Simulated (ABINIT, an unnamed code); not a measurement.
# Cs2KYF6 (Fm-3m): one GW calculation in two programs, part 2 of 2

Wanted: a cross-check of GW on Cs2KYF6 (Fm-3m) between programs and kinds of potentials.

ABINIT 10.8.3 and the unnamed code; PBEsol and many-body steps on it, plane waves. Known limits of the many-body steps: not at the basis limit; no spin-orbit coupling; coarse k mesh.

So far. Step 3 (Screening, 2×2×2 mesh, 177 bands, screening to 141.5 eV): Local fields lower ε∞ by 11 %. On a Γ-centred mesh this coarse the value itself is usually too large, while a short band sum pulls it down. Step 4 (ABINIT, norm-conserving, Godby-Needs plasmon pole): The gap on the mesh goes from 6.59 eV to 9.69 eV, a correction of +3.10 eV.

### 6. ABINIT, norm-conserving, contour deformation

This step: G0W0 on PBEsol, plane waves, norm-conserving pseudopotentials.

Contents of run.abi:

```
acell 3*1.0 Angstrom
rprim 
  -0.000000000000 4.722500000000 4.722500000000
  4.722500000000 -0.000000000000 4.722500000000
  4.722500000000 4.722500000000 0.000000000000
ntypat 4
znucl 19 55 39 9
natom 10
typat 1 2 2 3 4 4 4 4 4 4
xred 
  0.500000000000 0.500000000000 0.500000000000
  0.250000000000 0.250000000000 0.250000000000
  0.750000000000 0.750000000000 0.750000000000
  0.000000000000 0.000000000000 0.000000000000
  0.775000000000 0.225000000000 0.225000000000
  0.225000000000 0.775000000000 0.225000000000
  0.225000000000 0.775000000000 0.775000000000
  0.775000000000 0.225000000000 0.775000000000
  0.225000000000 0.225000000000 0.775000000000
  0.775000000000 0.775000000000 0.225000000000
pp_dirpath "pseudos"
pseudos "K.upf, Cs.upf, Y.upf, F.upf"
ecut 36
ngkpt 2 2 2
nshiftk 1
shiftk 0 0 0
kptopt 1
chksymbreak 0
istwfk *1
occopt 1
irdwfk 1
optdriver 4
nband 177
gwcalctyp 2
ecutsigx 36
symsigma 1
nkptgw 1
kptgw 
  0.0000000000 0.0000000000 0.0000000000
bdgw 
  38 43
ecuteps 5.2
irdscr 1
gwmem 01
indata_prefix "in"
outdata_prefix "out"
tmpdata_prefix "tmp"
```

The run is started by

```bash
OMP_NUM_THREADS=1 mpirun -n 8 abinit run.abi > log
```

Numbers of over 12 decimals in the logs are rounded to 6 here.

The program printed:

```text
.Version 10.8.3 of ABINIT. v10.8.2 released Aug 2026.

 Symmetries : space group Fm -3 m (#225); Bravais cF (face-center cubic)
[... echo of the input left out ...]
== DATASET  1 ==================================================================
-   mpi_nproc: 8, omp_nthreads: 1 (-1 if OMP is not activated)

--- !DatasetInfo
iteration_state: {dtset: 1, }
dimensions: {natom: 10, nkpt: 3, mband: 177, nsppol: 1, nspinor: 1, nspden: 1, mpw: 14668, }
cutoff_energies: {ecut:  36.0, pawecutdg:  -1.0, }
electrons: {nelect:   8.00000000E+01, charge:   0.00000000E+00, occopt:   1.00000000E+00, tsmear:   1.00000000E-02, }

 SIGMA: Calculation of the GW corrections

 Based on a program developped by R.W. Godby, V. Olevano, G. Onida, and L. Reining.
 Incorporated in ABINIT by V. Olevano, G.-M. Rignanese, and M. Torrent.
.Using double precision arithmetic ; gwpc =  8

[... cell and pseudopotentials left out ...]
--------------------------------------------------------------------------------

 ==== K-mesh for the wavefunctions ====
 Number of points in the irreducible wedge :     3
[... list of points left out ...]
 Together with 48 symmetry operations and time-reversal symmetry
 yields     8 points in the full Brillouin Zone.

 ==== Q-mesh for screening function ====
 Number of points in the irreducible wedge :     3
[... list of points left out ...]
 Together with 48 symmetry operations and time-reversal symmetry
 yields     8 points in the full Brillouin Zone.

 vcoul_init : cutoff-mode = AUXILIARY_FUNCTION
 q-points for optical limit:   1
     1)      0.000010    0.000020    0.000030
 setmesh: FFT mesh size selected  =    72x   72x   72
          total number of points  =       373248

 Number of electrons calculated from density =   80.0000; Expected =   80.0000
[...]
number of symmetry operations                      48
 number of k-points in BZ                            8
 number of q-points in BZ                            8
 number of frequencies for dSigma/dE                 9
 frequency step for dSigma/dE [eV]                0.25
 number of omega for Sigma on real axis              0
 max omega for Sigma on real axis  [eV]           0.00
 zcut for avoiding poles [eV]                     0.10

 EPSILON^-1 parameters (SCR file):
 dimension of the eps^-1 matrix on file            821
 dimension of the eps^-1 matrix used               821
 number of plane-waves for wavefunctions         14649
 number of bands                                   177
 number of q-points in IBZ                           3
 number of frequencies                              24
 number of real frequencies                         16
 number of imag frequencies                          8

 matrix elements of self-energy operator (all in [eV])

 Perturbative Calculation

--- !SelfEnergy_ee
iteration_state: {dtset: 1, }
kpoint     : [   0.000,    0.000,    0.000, ]
spin       : 1
KS_gap     :    6.587
QP_gap     :    9.660
Delta_QP_KS:    3.073
data: !SigmaeeData |
     Band     E0 <VxcDFT>   SigX SigC(E0)      Z dSigC/dE  Sig(E)    E-E0       E
       38  -0.166 -21.943 -29.273   5.285   0.779  -0.284 -23.536  -1.593  -1.759
       38   0.000   0.000   0.000   0.000   0.000   0.000   0.000   0.000   0.000
       39  -0.166 -21.943 -29.273   5.285   0.779  -0.284 -23.536  -1.593  -1.759
[...]
43   7.798  -7.813  -3.542  -2.450   0.884  -0.131  -6.203   1.611   9.409
       43   0.000   0.000   0.000   0.000   0.000   0.000   0.000   0.000   0.000

== END DATASET(S) ==============================================================
================================================================================

 -outvars: echo values of variables after computation  --------
           etotal      0.0000000000E+00
            nband         177
             nkpt           3
          spgroup         225
 [... the other variables as echoed above ...]

 Calculation completed.
```

Numbers from this step:

- G0W0 gap on the points computed: 9.66 eV
- starting gap on the mesh: 6.587 eV
- k of the valence top: 0, 0, 0
- k of the conduction bottom: 0, 0, 0
- Z at the valence top: 0.779
- Z at the conduction bottom: 0.888
- least direct G0W0 gap on the computed points: 9.66 eV

Against G0W0 in ABINIT (2×2×2 mesh, 177 bands, screening to 141.5 eV, Godby-Needs plasmon pole), the gap moves by −0.028 eV.

### 7. The unnamed code, norm-conserving, Godby-Needs plasmon pole

This step: unnamed code; G0W0 on PBEsol, plane waves, norm-conserving pseudopotentials.

Now the one-shot GW correction: screening in the RPA, then the self-energy of the levels asked for.

Contents of input.yaml:

```yaml
crystal:
  lattice:
    - [0.0, 4.7225, 4.7225]
    - [4.7225, 0.0, 4.7225]
    - [4.7225, 4.7225, 0.0]
  atoms:
    - { symbol: K, position: [0.5, 0.5, 0.5] }
    - { symbol: Cs, position: [0.25, 0.25, 0.25] }
    - { symbol: Cs, position: [0.75, 0.75, 0.75] }
    - { symbol: "Y", position: [0.0, 0.0, 0.0] }
    - { symbol: F, position: [0.775, 0.225, 0.225] }
    - { symbol: F, position: [0.225, 0.775, 0.225] }
    - { symbol: F, position: [0.225, 0.775, 0.775] }
    - { symbol: F, position: [0.775, 0.225, 0.775] }
    - { symbol: F, position: [0.225, 0.225, 0.775] }
    - { symbol: F, position: [0.775, 0.775, 0.225] }
kpoints:
  mp_grid: { grid: [2, 2, 2] }
hamiltonian:
  xc: pbesol
  pseudopotentials: { kind: nc, accuracy: standard }
scf:
  occupations: { method: fixed }
gw:
  n_empty_bands: 137
  ecut_chi: 141.5
  qp_bands: [v2, c2]
  qp_kpoints: [[0.0, 0.0, 0.0]]
  screening: { model: godby_needs }
  pair_densities: pseudo
  plasmon_pole_fit_frequency: 22.8839
basis:
  ecutwfc: 979.61
```

The run is started by

```bash
dft run input.yaml --threads 8 --pin off --max-ram 14745MiB --backend cpu --events-out ev --progress --plain --runs-dir out
```

The program printed:

```text
Warning: basis.ecutwfc = 979.61 eV is below the records' recommended 1142.878222 eV, and the density's cutoff is lower with it unless basis.ecutrho_ratio is high enough to keep the records' density cutoff: compare with a run at a higher cutoff
Engine: dft, x86_64-unknown-linux-gnu
Pseudopotentials: kind: nc
Pseudopotential: K, nc, valence charge 9, recommended cutoff 1006.821291 eV (normal), K.nc.paw (PseudoDojo's, or run here from an input of PseudoDojo's; its table is named by hamiltonian.pseudopotentials.accuracy)
Pseudopotential: Cs, nc, valence charge 9, recommended cutoff 680.284656 eV (normal), Cs.nc.paw (PseudoDojo's, or run here from an input of PseudoDojo's; its table is named by hamiltonian.pseudopotentials.accuracy)
Pseudopotential: Y, nc, valence charge 11, recommended cutoff 979.609905 eV (normal), Y.nc.paw (PseudoDojo's, or run here from an input of PseudoDojo's; its table is named by hamiltonian.pseudopotentials.accuracy)
Pseudopotential: F, nc, valence charge 7, recommended cutoff 1142.878222 eV (normal), F.nc.paw (PseudoDojo's, or run here from an input of PseudoDojo's; its table is named by hamiltonian.pseudopotentials.accuracy)
Functional definition: PBEsol
  exchange = pbesol_x
  correlation = pbesol_c
Crystal: 10 atoms, lattice volume = 210.642 Å³
Basis set: ecut = 979.61 eV, 14649 PW (Γ)
Bands: 50, of which v1, the nominal top of the filled ones, is band 40 counted from 1 (39 counted from 0)
Symmetry: 48 space group operations
Space group: Fm-3m (ITA 225), of the structure as read, at distance tolerance 5.9e-5 Å
k-points: 3 of 8
Non-local potential: K, projectors of the file, l = 0: 2, l = 1: 2, l = 2: 2
Non-local potential: Cs, projectors of the file, l = 0: 2, l = 1: 2, l = 2: 2, l = 3: 2
Non-local potential: Y, projectors of the file, l = 0: 2, l = 1: 2, l = 2: 2
Non-local potential: F, projectors of the file, l = 0: 2, l = 1: 2, l = 2: 1
Initial density: superposition of atomic densities (chi_scale 0.1, normalization cell, long waves kept (reshape's long-wave potential 0.01 eV rms))
Initial wavefunctions: pseudopotential atomic-orbital guess
Functional: x = pbesol(κ = 0.804, μ = 0.123457), c = pbesol(β = 0.046)
SCF iter   1: F=—  HF=-7237.210338 eV  |F-HF|=—  |Δ(HF+E_count)|=         —  Δρ=1.40e-1  dr2=3.56e1  ethr=3.10e-3  ⟨swp⟩=8.0  Hψ=601  notcnv=0  defer=17
preconditioner: auto → Resta (q_TF=auto, 2.322 Å⁻¹)  ε∞=3.6  [insulator: Δε(μ)=3.572 eV  Ē_g=12.866 eV  n_scr=58 (ndim 8)  ℏωp=20.8 eV  f_vac=0.000  ε∞_Penn≈3.6]
SCF iter   2: F=—  HF=-7228.199944 eV  |F-HF|=—  |Δ(HF+E_count)|=    9.01e0  Δρ=4.66e-2  dr2=3.42e0  ethr=3.10e-3  ⟨swp⟩=4.3  Hψ=409  notcnv=0  defer=19
SCF iter   3: F=—  HF=-7227.251760 eV  |F-HF|=—  |Δ(HF+E_count)|=   9.48e-1  Δρ=1.43e-2  dr2=8.12e-1  ethr=3.10e-3  ⟨swp⟩=2.0  Hψ=209  notcnv=0  defer=24
SCF iter   4: F=—  HF=-7226.957802 eV  |F-HF|=—  |Δ(HF+E_count)|=   2.94e-1  Δρ=3.43e-3  dr2=4.04e-2  ethr=1.01e-3  ⟨swp⟩=3.7  Hψ=299  notcnv=0  defer=22
SCF iter   5: F=—  HF=-7226.962720 eV  |F-HF|=—  |Δ(HF+E_count)|=   4.92e-3  Δρ=9.34e-4  dr2=1.57e-3  ethr=5.05e-5  ⟨swp⟩=3.7  Hψ=273  notcnv=0  defer=22
SCF iter   6: F=—  HF=-7226.963623 eV  |F-HF|=—  |Δ(HF+E_count)|=   9.03e-4  Δρ=2.01e-4  dr2=1.12e-4  ethr=1.96e-6  ⟨swp⟩=3.0  Hψ=234  notcnv=0  defer=23
SCF iter   7: F=—  HF=-7226.963663 eV  |F-HF|=—  |Δ(HF+E_count)|=   4.03e-5  Δρ=6.35e-5  dr2=1.26e-5  ethr=1.40e-7  ⟨swp⟩=2.0  Hψ=264  notcnv=0  defer=23
SCF iter   8: F=—  HF=-7226.963668 eV  |F-HF|=—  |Δ(HF+E_count)|=   4.69e-6  Δρ=2.34e-5  dr2=9.95e-7  ethr=1.57e-8  ⟨swp⟩=2.3  Hψ=244  notcnv=0  defer=19
SCF iter   9: F=-7226.963668 eV  HF=-7226.963668 eV  |F-HF|=2.62e-8  |Δ(HF+E_count)|=   1.10e-7  Δρ=4.31e-6  dr2=4.12e-8  ethr=1.25e-10  ⟨swp⟩=19.0  Hψ=947  notcnv=0
SCF 1 converged in 9 iterations: F = -7226.963668 eV  dr2 = 4.12e-8
NSCF: frozen V_eff on 3 k-points
G₀W₀ screening: q 1/3
[... further progress lines ...]
NSCF: frozen V_eff on 1 k-points
NSCF: frozen V_eff on 1 k-points
SCF converged after 9 iterations
Free energy (F): -7226.963668 eV
Harris-Foulkes:  -7226.963668 eV  (|F-HF|=2.62e-8)
Internal energy: -7226.963668 eV  (E = F + TS)
E sigma→0 (E₀):  -7226.963668 eV
Fermi energy:    1.761094 eV
--- Per-component energies (eV) ---
  E_band       = -514.048149
  E_kinetic    = 3513.963988
  E_local      = -6843.914781  (includes V_loc(G=0)·N_el)
  E_nonlocal   = -14.431941
  E_hartree    = 2223.344070
  E_xc         = -1652.441597
  E_vxc        = -1616.362541  (∫ρ·V_xc dr)
  E_ewald      = -4453.483406
  E_smearing   = -0.000000  (= −TS)
  E_closure    = 0.000000  (closes the sum)
  Σ components = -7226.963668   (vs F -7226.963668, Δ=0.00e0)
--- Band table (eV) ---
  k-point 0: bands = [... 36 lower, 1.6896, 1.7611, 1.7611, 1.7611, 8.3457, 9.7230, 9.7230, 10.3984, ... 6 higher]
  k-point 1: bands = [... 36 lower, 1.5272, 1.6815, 1.6815, 1.6852, 10.1396, 10.1670, 10.4816, 10.4816, ... 6 higher]
  k-point 2: bands = [... 36 lower, 1.6277, 1.6761, 1.6761, 1.7535, 9.9072, 10.1488, 10.4772, 10.6317, ... 6 higher]
--- G₀W₀: ω_p = 22.8839 eV, 8 q-points, 137 empty bands' worth ---
  eigenvalues of the whole cell's RPA ε∞ on this k-mesh (on a slab, of 1 + 4πα/V) = 2.1175, 2.1175, 2.1175; static W/v taken at q = 0 is 0.472261
  GN-PPA: 1109654/5080805 pairs with Re ω̃² < 0 across q-mesh
  bands read: the sum over 177 bands ends inside a degenerate multiplet in 1 slot, whose members it reads at an even weight; the widest, k=2: bands 177 to 178 (counted from 1) at 1/2 each
    ik  band        ε_KS         Σx   Σc(E_QP)       V_xc       Z   E_QP_lin       E_QP  E_QP is
     0    39      1.7611   -29.8437     5.9798   -21.9418  0.7918    -0.1880    -0.1609  root
     0    40      1.7611   -29.8437     5.9798   -21.9418  0.7918    -0.1880    -0.1609  root
     0    41      8.3457    -3.8371    -2.8777    -8.0465  0.8892     9.6843     9.6774  root
     0    42      9.7230    -3.5420    -2.8118    -7.8136  0.8872    11.1915    11.1828  root
```

It took 6 s on 8 threads; peak memory 1.5 GiB; 39 s of CPU time.

This step gave:

| Item | Value |
| --- | --- |
| G0W0 gap on the points computed | 9.838 eV |
| starting gap on the mesh | 6.585 eV |
| Z at the valence top | 0.7918 |
| Z at the conduction bottom | 0.8892 |
| k of the valence top | 0, 0, 0 |
| k of the conduction bottom | 0, 0, 0 |
| gap by the linearised equation | 9.872 eV |

Against G0W0 in ABINIT (2×2×2 mesh, 177 bands, screening to 141.5 eV, Godby-Needs plasmon pole), the gap moves by +0.150 eV.

### 8. The unnamed code, PAW, contour deformation

This step: G0W0 on PBEsol, plane waves, PAW.

input.yaml, as its differences from that of step 7:

```diff
@@ -20,3 +20,2 @@
   xc: pbesol
-  pseudopotentials: { kind: nc, accuracy: standard }
 scf:
@@ -28,6 +27,2 @@
   qp_kpoints: [[0.0, 0.0, 0.0]]
-  screening: { model: godby_needs }
-  pair_densities: pseudo
-  plasmon_pole_fit_frequency: 22.8839
-basis:
-  ecutwfc: 979.61
+  screening: { model: contour_deformation }
```

The program printed:

```text
[...]
Crystal: 10 atoms, lattice volume = 210.642 Å³
Basis set: ecut = 420 eV, 4111 PW (Γ)
Bands: 50, of which v1, the nominal top of the filled ones, is band 40 counted from 1 (39 counted from 0)
Symmetry: 48 space group operations
[...]
k-points: 3 of 8
[...]
SCF iter   1: F=—  HF=-21301.963820 eV  |F-HF|=—  |Δ(HF+E_count)|=         —  Δρ=1.07e-2  dr2=1.58e-1  ethr=1.77e-3  ⟨swp⟩=5.0  Hψ=521  notcnv=0  defer=20
[...]
SCF iter   6: F=-21301.922132 eV  HF=-21301.922132 eV  |F-HF|=5.20e-8  |Δ(HF+E_count)|=   7.21e-7  Δρ=2.92e-6  dr2=1.96e-8  ethr=1.25e-10  ⟨swp⟩=12.3  Hψ=604  notcnv=0
SCF 1 converged in 6 iterations: F = -21301.922132 eV  dr2 = 1.96e-8
[...]
NSCF: frozen V_eff on 3 k-points
G₀W₀ screening: q 1/3
[... further progress lines ...]
[...]
SCF converged after 6 iterations
Free energy (F): -21301.922132 eV
[...]
Internal energy: -21301.922132 eV  (E = F + TS)
E sigma→0 (E₀):  -21301.922132 eV
Fermi energy:    1.698879 eV
[...]
--- Band table (eV) ---
  k-point 0: bands = [... 36 lower, 1.6332, 1.6989, 1.6989, 1.6989, 8.2656, 9.6395, 9.6395, 10.3238, ... 6 higher]
  k-point 1: bands = [... 36 lower, 1.4680, 1.6188, 1.6188, 1.6225, 10.0609, 10.0901, 10.4058, 10.4058, ... 6 higher]
  k-point 2: bands = [... 36 lower, 1.5725, 1.6198, 1.6198, 1.6912, 9.8296, 10.0680, 10.3968, 10.5524, ... 6 higher]
--- G₀W₀: contour deformation, 5 samples at zero and on the imaginary axis and 1 off it, 8 q-points, 137 empty bands' worth ---
[...]
0    39      1.6989   -31.0255     6.1158   -23.1632  0.7746    -0.0861    -0.0476  root
     0    40      1.6989   -31.0255     6.1158   -23.1632  0.7746    -0.0861    -0.0476  root
     0    41      8.2656    -5.0386    -2.8697    -9.3798  0.8842     9.7491     9.7371  root
     0    42      9.6395    -4.3232    -2.7922    -8.7267  0.8824    11.2661    11.2507  root
```

Run time: 4.3 s. Hardware: 8 threads; peak memory 0.77 GiB; 23 s of CPU time.

This step gave:

- G0W0 gap on the points computed: 9.785 eV
- starting gap on the mesh: 6.567 eV
- Z at the valence top: 0.7746
- Z at the conduction bottom: 0.8842
- k of the valence top: 0, 0, 0
- k of the conduction bottom: 0, 0, 0
- gap by the linearised equation: 9.835 eV

Against G0W0 in ABINIT (2×2×2 mesh, 177 bands, screening to 141.5 eV, contour deformation), the gap moves by +0.125 eV.

### 9. The unnamed code, norm-conserving, contour deformation

This step: G0W0 on PBEsol, plane waves, norm-conserving pseudopotentials.

input.yaml, as its differences from that of step 8:

```diff
@@ -20,2 +20,3 @@
   xc: pbesol
+  pseudopotentials: { kind: nc, accuracy: standard }
 scf:
@@ -28 +29,4 @@
   screening: { model: contour_deformation }
+  pair_densities: pseudo
+basis:
+  ecutwfc: 979.61
```

The program printed:

```text
[...]
Crystal: 10 atoms, lattice volume = 210.642 Å³
Basis set: ecut = 979.61 eV, 14649 PW (Γ)
Bands: 50, of which v1, the nominal top of the filled ones, is band 40 counted from 1 (39 counted from 0)
Symmetry: 48 space group operations
[...]
k-points: 3 of 8
[...]
k-point 2: bands = [... 36 lower, 1.6277, 1.6761, 1.6761, 1.7535, 9.9072, 10.1488, 10.4772, 10.6317, ... 6 higher]
[...]
0    39      1.7611   -29.8437     6.0236   -21.9418  0.7780    -0.1622    -0.1171  root
     0    40      1.7611   -29.8437     6.0236   -21.9418  0.7780    -0.1622    -0.1171  root
     0    41      8.3457    -3.8371    -2.8764    -8.0465  0.8842     9.6884     9.6787  root
     0    42      9.7230    -3.5420    -2.8105    -7.8136  0.8807    11.1966    11.1841  root
[key lines of the parts left out:]
SCF converged after 9 iterations
Free energy (F): -7226.963668 eV
Fermi energy:    1.761094 eV
```

Wall time 5.8 s (8 threads); peak memory 1.5 GiB; 38 s of CPU time.

Numbers from this step:

| Quantity | Value |
| --- | --- |
| G0W0 gap on the points computed | 9.796 eV |
| starting gap on the mesh | 6.585 eV |
| k of the valence top | 0, 0, 0 |
| k of the conduction bottom | 0, 0, 0 |
| gap by the linearised equation | 9.851 eV |

Against G0W0 in ABINIT (2×2×2 mesh, 177 bands, screening to 141.5 eV, contour deformation), the gap moves by +0.136 eV.

### 10. Side by side

Times are wall times on the hardware named with each run, good to a factor of about two.

```
                                              run   mesh  bands  screening cutoff (eV)  DFT gap (eV)  gap on the mesh (eV)  direct (eV)  ε∞ used     time
ABINIT, norm-conserving, Godby-Needs plasmon pole  2×2×2    177                  141.5         6.587                 9.688        9.688     2.12        -
     ABINIT, norm-conserving, contour deformation  2×2×2    177                  141.5         6.587                 9.660        9.660     2.12        -
unnamed code, norm-conserving, Godby-Needs plasmon pole  2×2×2    177                  141.5         6.585                 9.838            -     2.12      6 s
                unnamed, PAW, contour deformation  2×2×2    177                  141.5         6.567                 9.785            -     2.12    4.3 s
    unnamed, norm-conserving, contour deformation  2×2×2    177                  141.5         6.585                 9.796            -     2.12    5.8 s
```

### 11. Results

| Property | Result |
| --- | --- |
| ABINIT, norm-conserving, Godby-Needs plasmon pole | 9.688 eV |
| ABINIT, norm-conserving, contour deformation | 9.660 eV |
| unnamed code, norm-conserving, Godby-Needs plasmon pole | 9.838 eV |
| unnamed code, PAW, contour deformation | 9.785 eV |
| unnamed code, norm-conserving, contour deformation | 9.796 eV |
| known limits | not at the basis limit; no spin-orbit coupling; coarse k mesh |

What this shows: unnamed code, norm-conserving, Godby-Needs plasmon pole lies +0.150 eV from ABINIT, norm-conserving, Godby-Needs plasmon pole; the starts differ by −0.002 eV and the shifts by +0.152 eV. The unnamed code solves the quasiparticle equation for its root while ABINIT linearises it; linearised, the unnamed code gives 9.872 eV, +0.184 eV from ABINIT. The unnamed code, PAW, contour deformation lies +0.125 eV from ABINIT, norm-conserving, contour deformation; the starts differ by −0.020 eV and the shifts by +0.145 eV. The unnamed code solves the quasiparticle equation for its root while ABINIT linearises it; linearised, the unnamed code gives 9.835 eV, +0.175 eV from ABINIT. The unnamed code, norm-conserving, contour deformation lies +0.136 eV from ABINIT, norm-conserving, contour deformation; the starts differ by −0.002 eV and the shifts by +0.138 eV. The unnamed code solves the quasiparticle equation for its root while ABINIT linearises it; linearised, the unnamed code gives 9.851 eV, +0.191 eV from ABINIT. Rows with PAW differ in potentials and in the treatment of core-valence exchange; only pairs with norm-conserving files and the same frequency model test the programs themselves. The unnamed code builds its density on the GW mesh itself and its time holds the whole chain; ABINIT read a density from a denser mesh. Bands and cutoff are finite, so the gap is not at the basis limit. The miss can reach some tenths of an eV and take either sign; the mesh is an error of its own. In the G0W0 runs levels were corrected at 1 k point alone, so a gap called «on the mesh» is the least over those, and an edge elsewhere would be missed. The 2×2×2 mesh is coarse for this cell (its supercell is 13 Å along the shortest edge). The RPA ε∞ on it, from the PBEsol start, is 2.12; such meshes misread the long-range screening, most where the gap is narrow. The many-body steps are scalar-relativistic: spin-orbit coupling is not in them.

[Paths, hosts, dates, memory and timing lines, banners, echoed tables and standing remarks are left out of the program output.]

[Logs are printed without paths, hosts, clocks, repeated set-up lines and the standing remarks that a program may print on its own settings, such as how far it seeks lower states.]

[Runs of the session that timed out or met a known fault of the program may be left out.]

[Hosts, paths, dates, database ids (printed as entryN), source tags and the programs' standing remarks are cut or masked in the printed files.]

[G0W0 gaps are taken among the corrected bands and points alone; a level outside them can change the order at an edge.]

[Where the unnamed code stands beside ABINIT at settings called matched, ABINIT's density can come from a denser mesh and the files from another edition; pairs whose starting gaps differed by over 0.03 eV were left out, so agreement reads better than it is.]
